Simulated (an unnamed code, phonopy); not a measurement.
# Quasi-harmonic thermodynamics of LiH (Fm-3m), part 2 of 4

Aim: the lattice, expansion, heat capacity and bulk modulus of LiH as it warms.

Measurements to reproduce:
- heat capacity C_P per formula unit 28.1 J/mol/K and bulk modulus 33.7 GPa near room temperature (given in “High-Throughput Prediction of Finite-Temperature Properties using the Quasi-Harmonic Approximation”, 2016, arXiv:1603.06924)

unnamed code; DFT LDA, scalar-relativistic, plane waves, PAW.

So far. Step 2 (A first coarse run): The start is under -4.1 GPa at this level and looks like an insulator or semiconductor on this mesh.

The database entry behind the starting cell differs from later determinations by our own check (the deuteride, about 0.2 % short), so it need not match the best structure at ambient conditions.

## 5. Tight relaxation

The thresholds are tightened for a last relaxation ahead of the phonons, and where mesh or smearing change with them the cell follows.

The input, input.yaml:

```yaml
crystal:
  lattice:
    - [0.0, 1.9552887238, 1.9552887238]
    - [1.9552887238, 0.0, 1.9552887238]
    - [1.9552887238, 1.9552887238, 0.0]
  atoms:
    - { symbol: Li, position: [0.0, 0.0, 0.0] }
    - { symbol: H, position: [0.5, 0.5, 0.5] }
kpoints:
  mp_grid: { grid: [12, 12, 12] }
hamiltonian:
  xc: lda
scf:
  occupations: { method: fixed }
output:
  forces: true
  stress: true
  eigenvalues: true
relax:
  adjacent_minimum: "off"
  f_tol: 0.001
  max_steps: 60
  cell: { stress_tol: 0.01 }
```

The run is started by

```
dft run input.yaml --threads 4 --pin off --max-ram 16384MiB --backend cpu --events-out ev --progress --plain --runs-dir out
```

Numbers of over 12 decimals in the logs are rounded to 6 here.

The program printed:

```text
[...]
Crystal: 2 atoms, lattice volume = 14.951 Å³
Basis set: ecut = 420 eV, 283 PW (Γ)
Bands: 6, of which v1, the nominal top of the filled ones, is band 2 counted from 1 (1 counted from 0)
Symmetry: 48 space group operations
[...]
k-points: 72 of 1728
[...]
0.000000       0.000000      -0.000643
  P = ⅓ Tr σ = -0.0006 GPa (-0.006 kbar)
--- Band table (eV; the first three rows and the last of 72) ---
[...]
--- Relaxed structure (3 steps of the walk, 3 accepted, 1 SCFs on fresh bases) ---
[...]
cell:  # Å, volume = 14.9318 Å³
    - [0, 1.954464, 1.954464]
    - [1.954464, 0, 1.954464]
    - [1.954464, 1.954464, 0]
  atoms:
    - { symbol: Li, position: [0, 0, 0] }
    - { symbol: H, position: [0.5, 0.5, 0.5] }
[key lines of the parts left out:]
SCF converged after 4 iterations
Free energy (F): -218.214487 eV
Fermi energy:    1.142785 eV
```

Elapsed: 0.77 s, on 4 threads of Intel Xeon Platinum 8559C (Emerald Rapids), shared host; peak memory 0.33 GiB; 2 s of CPU time.

Little changed from the start: no atom moved by 0.005 Å and no cell edge by 0.1 %.

This step gave:

```yaml
pressure: -6.43e-4 GPa
gap_on_the_k_mesh: 2.540 eV
volume_per_atom: 7.466 Å³
```

The residual pressure is -6.4e-4 GPa, small enough for phonons.

## 6. Phonons on strained cells, cutoff 487.2 eV, k-mesh 12×12×12

The study relaxes the crystal at several strains, solves the phonons on some of them and minimises the free energy at each temperature (static energy, vibrations, the electrons in a metal, and PV under a set pressure); the q-mesh sets how far the force constants reach.

input.yaml, the sections that differ from step 5:

```yaml
crystal:
  lattice:
    - [0.0, 1.9544637569, 1.9544637569]
    - [1.9544637569, 0.0, 1.9544637569]
    - [1.9544637569, 1.9544637569, 0.0]
  atoms:
    - { symbol: Li, position: [0.0, 0.0, 0.0] }
    - { symbol: H, position: [0.5, 0.5, 0.5] }
output:
  eigenvalues: true
phonons:
  method: dfpt
  qmesh: [2, 2, 2]
  temperatures: { t_max: 500.0, t_step: 25 }
  thermal_expansion: {}
# kpoints, hamiltonian, scf: as in step 5
# relax: removed
```

The program printed:

```text
[...]
Crystal: 2 atoms, lattice volume = 14.932 Å³
Basis set: ecut = 487.2 eV, 339 PW (Γ), exchange–correlation on 40×40×40 points (8 copies of the dense FFT grid, shifted against one another)
Bands: 6, of which v1, the nominal top of the filled ones, is band 2 counted from 1 (1 counted from 0)
Symmetry: 48 space group operations
[...]
k-points: 72 of 1728
[...]
SCF iter   1: F=—  HF=-218.225796 eV  |F-HF|=—  |Δ(HF+E_count)|=         —  Δρ=1.26e-2  dr2=1.48e-2  ethr=1.77e-3  ⟨swp⟩=3.4  Hψ=2895  notcnv=0  defer=123
[...]
SCF iter   6: F=-218.215835 eV  HF=-218.215835 eV  |F-HF|=1.14e-13  |Δ(HF+E_count)|=  3.86e-11  Δρ=1.10e-7  dr2=6.70e-13  ethr=1.00e-12  ⟨swp⟩=5.3  Hψ=1398  notcnv=0
SCF 1 converged in 6 iterations: F = -218.215835 eV  dr2 = 6.70e-13
[...]
relax step   1: F+E_penalty+E_count = -218.21583547 eV  Δ(F+E_penalty+E_count) = +0.000e0 eV  max|allowed force component| = 2.391e-30 eV/Å  Δτ_max = 0.0000 Å  (6 SCF iters, accepted)
SCF converged after 6 iterations
Free energy (F): -218.215835 eV
[...]
Internal energy: -218.215835 eV  (E = F + TS)
E sigma→0 (E₀):  -218.215835 eV
Fermi energy:    1.142643 eV
[...]
--- Stress (GPa, compression-positive) ---
       -0.015106       0.000000       0.000000
        0.000000      -0.015106      -0.000000
        0.000000       0.000000      -0.015106
  P = ⅓ Tr σ = -0.0151 GPa (-0.151 kbar)
--- Band table (eV; the first three rows and the last of 72) ---
[...]
── thermal expansion: 3 new cells, 3 in all ──
thermal expansion: relaxation of cell 2
thermal expansion: relaxation of cell 3
── thermal expansion: 2 new cells, 5 in all ──
thermal expansion: relaxation of cell 4
thermal expansion: lower-state search of cell 4
thermal expansion: phonons of cell 4
thermal expansion: relaxation of cell 5
thermal expansion: phonons of cell 5
── thermal expansion: 8 new cells, 13 in all ──
thermal expansion: relaxation of cell 6
thermal expansion: relaxation of cell 7
thermal expansion: relaxation of cell 8
thermal expansion: relaxation of cell 9
thermal expansion: relaxation of cell 10
thermal expansion: relaxation of cell 11
thermal expansion: relaxation of cell 12
thermal expansion: relaxation of cell 13
thermal expansion: phonons of cell 6
thermal expansion: phonons of cell 7
thermal expansion: phonons of cell 8
thermal expansion: phonons of cell 9
thermal expansion: phonons of cell 10
WARN: thermal expansion: narrow_supercell: the supercell is narrow for a crystal that has a band gap and may be polar, so the expansion can be far off: type phonons.supercell or phonons.qmesh [4, 4, 4] or more in a new run
--- Relaxed structure (1 steps of the walk, 1 accepted, 0 SCFs on fresh bases) ---
  F+E_penalty+E_count = -218.21583547 eV   max|allowed force component| = 2.391e-30 eV/Å
  atoms:
    - { symbol: Li, position: [0.0, 0.0, 0.0] }
    - { symbol: H, position: [0.500000, 0.500000, 0.500000] }
--- Thermal expansion: 13 cells in 3 rounds, 0 GPa ---
  no lower state was reached at cell 4
  without vibrations: a 2.76368, b 2.76368, c 2.76368 Å, V 14.9261 Å³, B 40.62 GPa
  at 0 K: a 2.82160, b 2.82160, c 2.82160 Å, V 15.8845 Å³, B 35.91 GPa
  zero-point expansion: a +2.096, b +2.096, c +2.096, V +6.420 %
      T/K        a/Å        b/Å        c/Å       V/Å³ | expansion of a, b, c, V (1e-6/K)   | that of V in the mean from 25 °C | C_P, C_V (J/mol K of the cell) | B_T, B_S (GPa)
     0.00    2.82160    2.82160    2.82160    15.8845 |    0.00    0.00    0.00    0.00 |   41.88 |     0.000     0.000 |    35.91    35.91
    50.00    2.82162    2.82162    2.82162    15.8847 |    0.61    0.61    0.61    1.83 |   50.26 |     0.575     0.575 |    35.90    35.90
   100.00    2.82206    2.82206    2.82206    15.8922 |    6.46    6.46    6.46   19.37 |   60.61 |     5.747     5.734 |    35.78    35.86
   150.00    2.82351    2.82351    2.82351    15.9167 |   14.01   14.01   14.01   42.04 |   70.78 |    12.440    12.350 |    35.44    35.70
   200.00    2.82598    2.82598    2.82598    15.9585 |   20.88   20.88   20.88   62.64 |   80.33 |    18.523    18.260 |    34.94    35.44
   250.00    2.82938    2.82938    2.82938    16.0162 |   27.09   27.09   27.09   81.28 |   89.33 |    24.003    23.457 |    34.30    35.10
   298.15    2.83345    2.83345    2.83345    16.0853 |   32.49   32.49   32.49   97.48 |       - |    28.690    27.768 |    33.58    34.70
   325.00    2.83603    2.83603    2.83603    16.1293 |   35.27   35.27   35.27  105.81 |  101.82 |    31.043    29.872 |    33.15    34.45
   375.00    2.84138    2.84138    2.84138    16.2208 |   40.05   40.05   40.05  120.14 |  109.57 |    34.953    33.246 |    32.28    33.94
   425.00    2.84739    2.84739    2.84739    16.3239 |   44.42   44.42   44.42  133.26 |  116.94 |    38.319    35.993 |    31.35    33.37
   475.00    2.85401    2.85401    2.85401    16.4382 |   48.51   48.51   48.51  145.54 |  124.03 |    41.243    38.219 |    30.36    32.76
   500.00    2.85755    2.85755    2.85755    16.4993 |   50.50   50.50   50.50  151.50 |  127.50 |    42.572    39.169 |    29.84    32.44
  the static fit leaves 0.001 meV an atom of the energies and, of the stresses, 0.000 GPa of each cell's largest along a strain (root mean squares over the cells), whose Pulay part it has at -0.025 GPa
  vibrations' free energy: its fit leaves 0.0000 meV an atom at the most
  the electrons' free energy at temperature is not in it: every band gap is over 0.52 eV
  free energies summed between the sampled wave vectors
  estimated error of the fitted expansion in any direction: up to 0.050e-6/K, at 500 K (an estimate, not a bound: it was exceeded on models of known expansion)
  by sums over the sampled wave vectors an expansion of the volume parts by up to 4.22e-6/K
  by a static energy of one degree less an expansion of the volume parts by up to 0.16e-6/K
  the FFT grids of the static calculations differ: 20 × 20 × 20, 24 × 24 × 24
  band gaps on the cells' k-points are 2.507 to 2.683 eV
  narrow_supercell: the supercell is narrow for a crystal that has a band gap and may be polar, so the expansion can be far off: type phonons.supercell or phonons.qmesh [4, 4, 4] or more in a new run
```

Run time: 32 s. Hardware: 4 threads; peak memory 0.54 GiB; 98 s of CPU time.

Numbers from this step:

```
pressure                                         : -0.01511 GPa
volume expansion coefficient at 298 K            : 97.48 1e-6/K
C_P at 298 K                                     : 14.35 J/mol-atom/K
entropy at 298 K                                 : 9.638 J/mol-atom/K
isothermal bulk modulus at 298 K                 : 33.58 GPa
Grüneisen parameter at 298 K                     : 1.142
volume at 298 K                                  : 8.043 Å³/atom
principal linear expansion coefficients at 298 K : 32.49, 32.49, 32.49 1e-6/K
```

Strained cells of the study; zero-point energy where phonons were solved; the pressures are stresses at a fixed cutoff and can carry an offset from the finite basis. Expansion cells, by row:

| cell | \|a\| (Å) | \|b\| (Å) | \|c\| (Å) | V (Å³/atom) | E - E_lowest (meV/atom) | pressure, compression positive (GPa) | gap (eV) | zero-point energy (meV/atom) |
| --- | --- | --- | --- | --- | --- | --- | --- | --- |
| 1 | 2.764 | 2.764 | 2.764 | 7.466 | 0 | -0.04 | 2.54 | - |
| 2 | 2.786 | 2.786 | 2.786 | 7.646 | 0.553 | -0.971 | 2.565 | - |
| 3 | 2.742 | 2.742 | 2.742 | 7.29 | 0.53 | 0.969 | 2.514 | - |
| 4 | 2.764 | 2.764 | 2.764 | 7.464 | 0 | -0.03 | 2.539 | 117.3 |
| 5 | 2.778 | 2.778 | 2.778 | 7.577 | 0.215 | -0.622 | 2.555 | 115.6 |
| 6 | 2.789 | 2.789 | 2.789 | 7.667 | 0.676 | -1.068 | 2.567 | 114.2 |
| 7 | 2.814 | 2.814 | 2.814 | 7.875 | 2.66 | -2.016 | 2.593 | 111.2 |
| 8 | 2.839 | 2.839 | 2.839 | 8.088 | 5.905 | -2.878 | 2.618 | 108.2 |
| 9 | 2.864 | 2.864 | 2.864 | 8.308 | 10.36 | -3.66 | 2.642 | 105.2 |
| 10 | 2.89 | 2.89 | 2.89 | 8.533 | 15.99 | -4.369 | 2.664 | 102.2 |
| 11 | 2.736 | 2.736 | 2.736 | 7.244 | 0.852 | 1.247 | 2.507 | - |
| 12 | 2.75 | 2.75 | 2.75 | 7.353 | 0.212 | 0.592 | 2.523 | - |
| 13 | 2.913 | 2.913 | 2.913 | 8.739 | 21.97 | -4.942 | 2.683 | - |

Quasi-harmonic; a, b, c are the run's own cell vectors. Expansion, by row:

| T (K) | a (Å) | b (Å) | c (Å) | alpha (deg) | beta (deg) | gamma (deg) | cell volume (Å³/cell) | alpha_a (1e-6/K) | alpha_b (1e-6/K) | alpha_c (1e-6/K) | alpha_V (1e-6/K) | C_P (J/mol-atom/K) | C_V (J/mol-atom/K) | S (J/mol-atom/K) | B_T (GPa) | B_S (GPa) | Grueneisen | extrapolation | fit error (1e-6/K) |
| --- | --- | --- | --- | --- | --- | --- | --- | --- | --- | --- | --- | --- | --- | --- | --- | --- | --- | --- | --- |
| 0 | 2.822 | 2.822 | 2.822 | 60 | 60 | 60 | 15.88 | 0 | 0 | 0 | 0 | 0 | 0 | 0 | 35.91 | 35.91 | - | 0 | 0 |
| 25 | 2.822 | 2.822 | 2.822 | 60 | 60 | 60 | 15.88 | 0.03 | 0.03 | 0.03 | 0.1 | 0.019 | 0.019 | 0.005 | 35.91 | 35.91 | 0.916 | 0 | 0 |
| 50 | 2.822 | 2.822 | 2.822 | 60 | 60 | 60 | 15.88 | 0.61 | 0.61 | 0.61 | 1.83 | 0.288 | 0.288 | 0.071 | 35.9 | 35.9 | 1.092 | 0 | 0 |
| 75 | 2.822 | 2.822 | 2.822 | 60 | 60 | 60 | 15.89 | 2.9 | 2.9 | 2.9 | 8.7 | 1.302 | 1.301 | 0.352 | 35.86 | 35.89 | 1.147 | 0 | 0 |
| 100 | 2.822 | 2.822 | 2.822 | 60 | 60 | 60 | 15.89 | 6.46 | 6.46 | 6.46 | 19.37 | 2.873 | 2.867 | 0.935 | 35.78 | 35.86 | 1.157 | 0 | 0.01 |
| 125 | 2.823 | 2.823 | 2.823 | 60 | 60 | 60 | 15.9 | 10.3 | 10.3 | 10.3 | 30.89 | 4.574 | 4.553 | 1.759 | 35.63 | 35.79 | 1.157 | 0 | 0.01 |
| 150 | 2.824 | 2.824 | 2.824 | 60 | 60 | 60 | 15.92 | 14.01 | 14.01 | 14.01 | 42.04 | 6.22 | 6.175 | 2.74 | 35.44 | 35.7 | 1.156 | 0 | 0.01 |
| 175 | 2.825 | 2.825 | 2.825 | 60 | 60 | 60 | 15.94 | 17.53 | 17.53 | 17.53 | 52.6 | 7.78 | 7.698 | 3.817 | 35.21 | 35.58 | 1.154 | 0 | 0.01 |
| 200 | 2.826 | 2.826 | 2.826 | 60 | 60 | 60 | 15.96 | 20.88 | 20.88 | 20.88 | 62.64 | 9.262 | 9.13 | 4.953 | 34.94 | 35.44 | 1.152 | 0 | 0.02 |
| 225 | 2.828 | 2.828 | 2.828 | 60 | 60 | 60 | 15.99 | 24.06 | 24.06 | 24.06 | 72.19 | 10.67 | 10.47 | 6.126 | 34.63 | 35.28 | 1.149 | 0 | 0.02 |
| 250 | 2.829 | 2.829 | 2.829 | 60 | 60 | 60 | 16.02 | 27.09 | 27.09 | 27.09 | 81.28 | 12 | 11.73 | 7.32 | 34.3 | 35.1 | 1.146 | 0 | 0.02 |
| 275 | 2.831 | 2.831 | 2.831 | 60 | 60 | 60 | 16.05 | 29.97 | 29.97 | 29.97 | 89.9 | 13.26 | 12.89 | 8.523 | 33.94 | 34.9 | 1.144 | 0 | 0.02 |
| 298.1 | 2.833 | 2.833 | 2.833 | 60 | 60 | 60 | 16.09 | 32.49 | 32.49 | 32.49 | 97.48 | 14.35 | 13.88 | 9.638 | 33.58 | 34.7 | 1.142 | 0 | 0.03 |
| 300 | 2.834 | 2.834 | 2.834 | 60 | 60 | 60 | 16.09 | 32.69 | 32.69 | 32.69 | 98.07 | 14.43 | 13.96 | 9.727 | 33.55 | 34.68 | 1.142 | 0 | 0.03 |
| 325 | 2.836 | 2.836 | 2.836 | 60 | 60 | 60 | 16.13 | 35.27 | 35.27 | 35.27 | 105.8 | 15.52 | 14.94 | 10.93 | 33.15 | 34.45 | 1.14 | 0 | 0.03 |
| 350 | 2.839 | 2.839 | 2.839 | 60 | 60 | 60 | 16.17 | 37.72 | 37.72 | 37.72 | 113.2 | 16.54 | 15.82 | 12.11 | 32.72 | 34.2 | 1.14 | 0 | 0.03 |
| 375 | 2.841 | 2.841 | 2.841 | 60 | 60 | 60 | 16.22 | 40.05 | 40.05 | 40.05 | 120.1 | 17.48 | 16.62 | 13.29 | 32.28 | 33.94 | 1.14 | 0 | 0.03 |
| 400 | 2.844 | 2.844 | 2.844 | 60 | 60 | 60 | 16.27 | 42.28 | 42.28 | 42.28 | 126.8 | 18.35 | 17.35 | 14.44 | 31.82 | 33.66 | 1.14 | 0 | 0.04 |
| 425 | 2.847 | 2.847 | 2.847 | 60 | 60 | 60 | 16.32 | 44.42 | 44.42 | 44.42 | 133.3 | 19.16 | 18 | 15.58 | 31.35 | 33.37 | 1.141 | 0 | 0.04 |
| 450 | 2.851 | 2.851 | 2.851 | 60 | 60 | 60 | 16.38 | 46.49 | 46.49 | 46.49 | 139.5 | 19.91 | 18.58 | 16.7 | 30.86 | 33.07 | 1.142 | 0 | 0.04 |
| 475 | 2.854 | 2.854 | 2.854 | 60 | 60 | 60 | 16.44 | 48.51 | 48.51 | 48.51 | 145.5 | 20.62 | 19.11 | 17.79 | 30.36 | 32.76 | 1.144 | 0 | 0.05 |
| 500 | 2.858 | 2.858 | 2.858 | 60 | 60 | 60 | 16.5 | 50.5 | 50.5 | 50.5 | 151.5 | 21.29 | 19.58 | 18.87 | 29.84 | 32.44 | 1.147 | 0 | 0.05 |

The expansion coefficient by temperature; values in 1e-6/K:

| temperature (K) | volume | principal 1 |
| --- | --- | --- |
| 0 | 0 | 0 |
| 25 | 0.1 | 0.03 |
| 50 | 1.83 | 0.61 |
| 75 | 8.7 | 2.9 |
| 100 | 19.4 | 6.46 |
| 125 | 30.9 | 10.3 |
| 150 | 42.0 | 14.0 |
| 175 | 52.6 | 17.5 |
| 200 | 62.6 | 20.9 |
| 225 | 72.2 | 24.1 |
| 250 | 81.3 | 27.1 |
| 275 | 89.9 | 30.0 |
| 298 | 97.5 | 32.5 |
| 300 | 98.1 | 32.7 |
| 325 | 106 | 35.3 |
| 350 | 113 | 37.7 |
| 375 | 120 | 40.0 |
| 400 | 127 | 42.3 |
| 425 | 133 | 44.4 |
| 450 | 139 | 46.5 |
| 475 | 146 | 48.5 |
| 500 | 152 | 50.5 |

At 298 K the volume expansion is 97.5 × 10⁻⁶/K and B_T is 33.6 GPa. The log warns that this q-mesh is too narrow, so the figure can be far off. The program raised the cutoff to 487.2 eV by itself: with no cutoff typed, the study takes about 1.16 times the default for its relaxations and scales it with the volume for the phonons.

## 7. Free-energy fit

This step: DFT LDA, scalar-relativistic, plane waves, PAW (phonopy 4.10.0).

Numbers from this step:

```yaml
volume_expansion_coefficient_at_300_k: 98.06 1e-6/K
isothermal_bulk_modulus_at_300_k: 33.55 GPa
c_p_at_300_k: 14.42 J/mol-atom/K
grueneisen_parameter_at_300_k: 1.141
```

Energy (each curve on its own zero) against volume; values in meV/atom:

| volume (Å³/atom) | static | F at 0 K | F at 300 K | F at 500 K |
| --- | --- | --- | --- | --- |
| 7.464 | 0 | 6.76 | 8.01 | 10.3 |
| 7.577 | 0.22 | 5.25 | 6.22 | 7.95 |
| 7.667 | 0.68 | 4.35 | 5.09 | 6.4 |
| 7.875 | 2.66 | 3.29 | 3.48 | 3.78 |
| 8.088 | 5.91 | 3.52 | 3.12 | 2.38 |
| 8.308 | 10.4 | 4.99 | 3.96 | 2.11 |
| 8.533 | 16.0 | 7.65 | 5.93 | 2.93 |

Phonopy-qha, vinet fit of F(V) at each temperature. Qha vinet, by row:

| T (K) | fitted volume (Å³/atom) | alpha_V (1e-6/K) | B_T (GPa) | C_P (J/mol-atom/K) | Grueneisen |
| --- | --- | --- | --- | --- | --- |
| 75 | 7.943 | 9.34 | 35.87 | 1.299 | 1.231 |
| 100 | 7.946 | 19.49 | 35.78 | 2.842 | 1.164 |
| 125 | 7.951 | 30.82 | 35.64 | 4.542 | 1.155 |
| 150 | 7.958 | 41.94 | 35.45 | 6.196 | 1.154 |
| 175 | 7.968 | 52.52 | 35.21 | 7.764 | 1.153 |
| 200 | 7.979 | 62.57 | 34.94 | 9.249 | 1.151 |
| 225 | 7.993 | 72.13 | 34.63 | 10.66 | 1.148 |
| 250 | 8.008 | 81.23 | 34.3 | 11.99 | 1.146 |
| 275 | 8.025 | 89.87 | 33.93 | 13.25 | 1.143 |
| 300 | 8.044 | 98.06 | 33.55 | 14.42 | 1.141 |
| 325 | 8.065 | 105.8 | 33.14 | 15.52 | 1.14 |
| 350 | 8.087 | 113.2 | 32.71 | 16.53 | 1.14 |
| 375 | 8.11 | 120.2 | 32.27 | 17.48 | 1.14 |
| 400 | 8.136 | 126.9 | 31.81 | 18.35 | 1.14 |
| 425 | 8.162 | 133.3 | 31.34 | 19.16 | 1.141 |
| 450 | 8.19 | 139.6 | 30.85 | 19.92 | 1.143 |
| 475 | 8.219 | 145.6 | 30.36 | 20.62 | 1.145 |

Table of volume expansion coefficient by temperature; values in 1e-6/K:

| temperature (K) | phonopy-qha, Vinet | unnamed code's own study |
| --- | --- | --- |
| 75 | 9.34 | 8.7 |
| 100 | 19.5 | 19.4 |
| 125 | 30.8 | 30.9 |
| 150 | 41.9 | 42.0 |
| 175 | 52.5 | 52.6 |
| 200 | 62.6 | 62.6 |
| 225 | 72.1 | 72.2 |
| 250 | 81.2 | 81.3 |
| 275 | 89.9 | 89.9 |
| 300 | 98.1 | 98.1 |
| 325 | 106 | 106 |
| 350 | 113 | 113 |
| 375 | 120 | 120 |
| 400 | 127 | 127 |
| 425 | 133 | 133 |
| 450 | 140 | 139 |
| 475 | 146 | 146 |

The fit gives a volume expansion of 98.1 × 10⁻⁶/K at 300 K, against 97.5 at 298 K from the study itself, whose static fit uses more cells.

[end of part 2 of 4]

[Logs are printed without paths, hosts, clocks, repeated set-up lines and the standing remarks that a program may print on its own settings, such as how far it seeks lower states.]

[Hosts, paths, dates, database ids (printed as entryN), source tags and the programs' standing remarks are cut or masked in the printed files.]

[A step with changed settings may run another functional than the one named; its input shows which.]
